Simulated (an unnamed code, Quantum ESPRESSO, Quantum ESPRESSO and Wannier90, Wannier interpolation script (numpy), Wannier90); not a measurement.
# Spin Hall response of YTe

Aim: the intrinsic spin Hall conductivity of YTe and its change with filling.

Method: PBE, plane waves, spinors with spin–orbit coupling; Wannier interpolation, in Quantum ESPRESSO and Wannier90.

Report form: the programs' logs are mostly left out.

The database entry behind the starting cell differs from later determinations by our own check (0.1 to 0.3 % short, probably kX units), so it need not match the best structure at ambient conditions.

## 1. The starting structure

It takes space group Fm-3m (No. 225, cubic). The conventional cell has a = 6.080 Å, b = 6.080 Å, c = 6.080 Å, α = 90.00°, β = 90.00°, γ = 90.00°. Nearest to Y lie 6 Te at 3.04 Å. Nearest to Te lie 6 Y at 3.04 Å. Farther neighbours and most contacts between anions are not listed.

The cell is taken from the Crystallography Open Database. 

## 2. Self-consistent run

A spin Hall current needs spin–orbit coupling here, so the states are spinors from the start. The run fixes the density and the energy scale for the windows of the Wannier step.

scf.in

```
&control
  calculation = 'scf', prefix = 'w', outdir = './tmp', pseudo_dir = './pseudo'
/
&system
  ibrav = 0, nat = 2, ntyp = 2
  ecutwfc = 54
  occupations = 'smearing', smearing = 'fd', degauss = 0.003675
  nbnd = 41
  noncolin = .true., lspinorb = .true.
/
&electrons
  conv_thr = 1e-09, mixing_beta = 0.4, mixing_mode = 'local-TF', electron_maxstep = 100
/
CELL_PARAMETERS angstrom
 0.00000000 3.04000000 3.04000000
 3.04000000 0.00000000 3.04000000
 3.04000000 3.04000000 0.00000000
ATOMIC_SPECIES
 Y 1.0 Y.upf
 Te 1.0 Te.upf
ATOMIC_POSITIONS crystal
 Y 0.50000000 0.50000000 0.50000000
 Te 0.00000000 0.00000000 0.00000000
K_POINTS automatic
 6 6 6 0 0 0
```

Launch:

```sh
OMP_NUM_THREADS=1 mpirun -n 2 pw.x -nk 2 -in scf.in > scf.out
```

Run time: 24 s. Hardware: 2 MPI ranks of Arm Neoverse V2, shared host.

This step gave:

- Fermi energy: 12.78 eV

The run, held to time reversal, converged; its Fermi energy lies at 12.78 eV on this program's zero.

## 3. States along a path

A path that lies mostly off the mesh serves as the test of the interpolation.

bands.in

```
&control
  calculation = 'bands', prefix = 'w', outdir = './tmp', pseudo_dir = './pseudo', verbosity = 'low'
/
&system
  ibrav = 0, nat = 2, ntyp = 2
  ecutwfc = 54
  occupations = 'smearing', smearing = 'fd', degauss = 0.003675
  nbnd = 41
  noncolin = .true., lspinorb = .true.
/
&electrons
  conv_thr = 1e-09, mixing_beta = 0.4, mixing_mode = 'local-TF', electron_maxstep = 100, diago_full_acc = .true.
/
CELL_PARAMETERS angstrom
 0.00000000 3.04000000 3.04000000
 3.04000000 0.00000000 3.04000000
 3.04000000 3.04000000 0.00000000
ATOMIC_SPECIES
 Y 1.0 Y.upf
 Te 1.0 Te.upf
ATOMIC_POSITIONS crystal
 Y 0.50000000 0.50000000 0.50000000
 Te 0.00000000 0.00000000 0.00000000
K_POINTS crystal_b
6
 0.00000000 0.00000000 0.00000000 10
 0.50000000 0.00000000 0.50000000 10
 0.62500000 0.25000000 0.62500000 10
 0.37500000 0.37500000 0.75000000 10
 0.00000000 0.00000000 0.00000000 10
 0.50000000 0.50000000 0.50000000 10
```

Launch:

```sh
OMP_NUM_THREADS=1 mpirun -n 2 pw.x -nk 2 -in bands.in > bands.out
```

Run time: 63 s. Hardware: 2 MPI ranks; 2.1 min of CPU time.

## 4. States on the Wannier mesh

This interface needs every point of a uniform mesh, without symmetry, and many empty states for the outer window.

nscf.in

```
&control
  calculation = 'nscf', prefix = 'w', outdir = './tmp', pseudo_dir = './pseudo', verbosity = 'low'
/
&system
  ibrav = 0, nat = 2, ntyp = 2
  ecutwfc = 54
  occupations = 'smearing', smearing = 'fd', degauss = 0.003675
  nbnd = 50
  noncolin = .true., lspinorb = .true.
  nosym = .true., noinv = .true.
/
&electrons
  conv_thr = 1e-09, mixing_beta = 0.4, mixing_mode = 'local-TF', electron_maxstep = 100, diago_full_acc = .true.
/
CELL_PARAMETERS angstrom
 0.00000000 3.04000000 3.04000000
 3.04000000 0.00000000 3.04000000
 3.04000000 3.04000000 0.00000000
ATOMIC_SPECIES
 Y 1.0 Y.upf
 Te 1.0 Te.upf
ATOMIC_POSITIONS crystal
 Y 0.50000000 0.50000000 0.50000000
 Te 0.00000000 0.00000000 0.00000000
K_POINTS crystal
64
 0.0000000000 0.0000000000 0.0000000000 0.01562500
 0.0000000000 0.0000000000 0.2500000000 0.01562500
 0.0000000000 0.0000000000 0.5000000000 0.01562500
 ... (the rest of the uniform mesh)
```

Launch:

```sh
OMP_NUM_THREADS=1 mpirun -n 2 pw.x -nk 2 -in nscf.in > nscf.out
```

It took 88 s on 2 MPI ranks.

## 5. The interface to Wannier90

Overlaps between neighbouring points give spreads and the position operator; the spin matrices serve the spin current.

pw2wan.in

```
&inputpp
  outdir = './tmp', prefix = 'w', seedname = 'w'
  write_mmn = .true., write_amn = .true., write_spn = .true., spn_formatted = .true.
/
```

Launch:

```sh
OMP_NUM_THREADS=1 mpirun -n 2 pw2wannier90.x -in pw2wan.in > pw2wannier90.out
```

The job ended after 22 s (2 MPI ranks; 45 s of CPU time).

## 6. Wannier90

The subspace is chosen for smoothness across the zone with the frozen states kept; with no localisation steps the functions are the projections of the trial orbitals on that subspace.

w.win

```
num_wann = 20
num_bands = 32
exclude_bands = 1-18
dis_win_max = 23.53
dis_froz_max = 14.2
dis_num_iter = 100
dis_conv_tol = 1e-7
dis_mix_ratio = 0.8
num_iter = 0
conv_tol = 1e-6
conv_window = 4
num_print_cycles = 50
guiding_centres = true
spinors = true
spn_formatted = true
write_u_matrices = true
begin projections
f=0.500000,0.500000,0.500000:s;d
f=0.000000,0.000000,0.000000:s;p
end projections
begin unit_cell_cart
ang
 0.00000000 3.04000000 3.04000000
 3.04000000 0.00000000 3.04000000
 3.04000000 3.04000000 0.00000000
end unit_cell_cart
begin atoms_frac
Y 0.50000000 0.50000000 0.50000000
Te 0.00000000 0.00000000 0.00000000
end atoms_frac
mp_grid = 4 4 4
begin kpoints
 0.0000000000 0.0000000000 0.0000000000
 0.0000000000 0.0000000000 0.2500000000
 0.0000000000 0.0000000000 0.5000000000
 ... (the rest of the uniform mesh)
end kpoints
```

Launch:

```sh
OMP_NUM_THREADS=1 mpirun -n 2 wannier90.x w > wannier90.out
```

Wannier90's subspace iteration was stopped at its cap, which is common practice; the check of the interpolation is the first test of the model.

Read from the output:

```
gauge-invariant spread : 36.81 Å²
diagonal spread        : 8.090 Å²
off-diagonal spread    : 15.90 Å²
total spread           : 60.80 Å²
```

## 7. Check of the interpolation

Before any sum the model is held against the path.

w.win

```
(the same file with)
geninterp = true
```

Launch:

```sh
OMP_NUM_THREADS=1 postw90.x w > geninterp.out
```

Wannier model against the run's bands. The electronic bands at the labelled points (eV, zero at the Fermi level; # counts the bands kept):

```
  point     #5     #6     #7     #8     #9    #10    #11    #12
      Γ  -1.94  -1.94  -0.33  -0.33  -0.33  -0.33  -0.28  -0.28
halfway  -2.88  -2.88  -1.31  -1.31   0.72   0.72   1.74   1.75
      X  -3.12  -3.12  -1.98  -1.98   1.23   1.23   2.54   2.54
halfway  -3.48  -3.36  -1.55  -1.52   1.63   1.64   2.43   2.46
      U  -3.80  -3.77  -0.55  -0.51   2.11   2.12   2.36   2.37
halfway  -4.25  -4.12   0.72   0.79   0.86   0.89   2.44   2.47
      K  -3.81  -3.79  -0.53  -0.42   2.07   2.12   2.31   2.36
halfway  -3.71  -3.63   0.34   0.37   0.89   1.12   1.19   1.33
      Γ  -1.94  -1.94  -0.33  -0.33  -0.33  -0.33  -0.28  -0.28
halfway  -3.32  -3.32   0.19   0.19   0.50   0.50   0.51   0.51
      L  -4.04  -4.04   1.76   1.77   1.79   1.80   1.91   1.92
```

The same for DFT:

| point | #5 | #6 | #7 | #8 | #9 | #10 | #11 | #12 |
| --- | --- | --- | --- | --- | --- | --- | --- | --- |
| Γ | -1.94 | -1.94 | -0.33 | -0.33 | -0.33 | -0.33 | -0.28 | -0.28 |
| X | -3.12 | -3.12 | -1.98 | -1.98 | 1.23 | 1.23 | 1.52 | 1.52 |
| U | -3.83 | -3.83 | -0.53 | -0.53 | 2.03 | 2.03 | 2.17 | 2.17 |
| K | -3.83 | -3.83 | -0.53 | -0.53 | 2.03 | 2.03 | 2.17 | 2.17 |
| Γ | -1.94 | -1.94 | -0.33 | -0.33 | -0.33 | -0.33 | -0.28 | -0.28 |
| L | -4.04 | -4.04 | 1.56 | 1.56 | 1.75 | 1.75 | 1.77 | 1.77 |

Read from the output:

```
miss along the path near the Fermi energy, r.m.s.  : 0.0642 eV
miss along the path near the Fermi energy, largest : 0.2876 eV
```

## 8. Berry-phase sums

The spin Berry curvature peaks sharply where spin–orbit coupling splits states near the Fermi energy, so the sum is repeated on finer meshes, and a temperature smooths the occupation step.

A script takes Wannier90's subspace and gauge as they are, with no iterations of its own, and reads the exact spin matrices. Pairs of states closer than 0.02 eV are damped in the spin and orbital sums (the key broadening serves the optics alone). Meshes are rounded to multiples of the Wannier mesh, and the results are averaged over the point group, which imposes its zeros and equalities. 

berry.in

```
seed = w
model = wannier90
reduce_mesh = true
fermi_energy = 12.78245
temperature = 300
threads = 2
electrons = 9
meshes = 28 28 28  60 60 60  88 88 88
outer_window = -0.74 23.53
frozen_window = -0.74 14.2
broadening = 0.05
```

Launch:

```sh
python berry.py berry.in
```

Elapsed: 20 s, on 2 threads; peak memory 0.16 GiB; 39 s of CPU time.

The model misses the run's bands near the Fermi energy by more than 50 meV r.m.s. or 400 meV, so its sums are not taken as properties.

Read from the output:

```
least singular value of the projections            : 0.008798
miss along the path near the Fermi energy, r.m.s.  : 0.0642 eV
miss along the path near the Fermi energy, largest : 0.2876 eV
```

## 9. Spin Hall conductivity by postw90

postw90 gives one component by its own formula, as a check of size and sign.

w.win

```
(the same file with)
berry = true
berry_task = shc
shc_method = qiao
berry_kmesh = 24 24 24
shc_alpha = 1
shc_beta = 2
shc_gamma = 3
kubo_adpt_smr = false
kubo_smr_fixed_en_width = 0.05
fermi_energy_min = 11.7825
fermi_energy_max = 13.7825
fermi_energy_step = 0.1
```

Launch:

```sh
OMP_NUM_THREADS=1 mpirun -n 2 postw90.x w > shc.out
```

T = 0 K, mesh [24, 24, 24]; the frozen window ends at +1.4 eV, and values beyond are untested. The spin Hall conductivity, z:xy by shift of the Fermi energy, zero at the Fermi energy typed for the model:

```csv
shift of the Fermi energy (eV),"spin Hall conductivity, z:xy ((hbar/e) S/cm)"
-1.000,-7.1
-0.900,3.3
-0.800,-7.6
-0.700,-6.7
-0.600,-0.9
-0.500,8.2
-0.400,3.7
-0.300,-56.5
-0.200,16.8
-0.100,22.4
0.000,-121
0.100,-102
0.200,-237
0.300,-170
0.400,-98.8
0.500,-266
0.600,-236
0.700,-211
0.800,-197
0.900,-284
1.000,-478
```

The scan is centred on the Fermi energy typed for the model. At zero temperature and on this coarse mesh it is a rough check.

## 10. What came out

- Hall conductivities: none obtained

No Hall value is taken from this chain: the model missed its limits, as told above.

[Logs and program files are shortened in this print: banners, set-up blocks, solver, clock and traceback lines can be left out without a mark of their own.]

[Logs are printed without paths, hosts, clocks, repeated set-up lines and the standing remarks that a program may print on its own settings, such as how far it seeks lower states.]

[Hosts, paths, dates, database ids (printed as entryN), source tags and the programs' standing remarks are cut or masked in the printed files.]

[Where a cell is said to come from a database of computed structures, the database is the Materials Project.]

[Lattice constants of own cells that a recipe calls measured were typed without a cited source.]

[This study's Quantum ESPRESSO runs used version 7.5.]
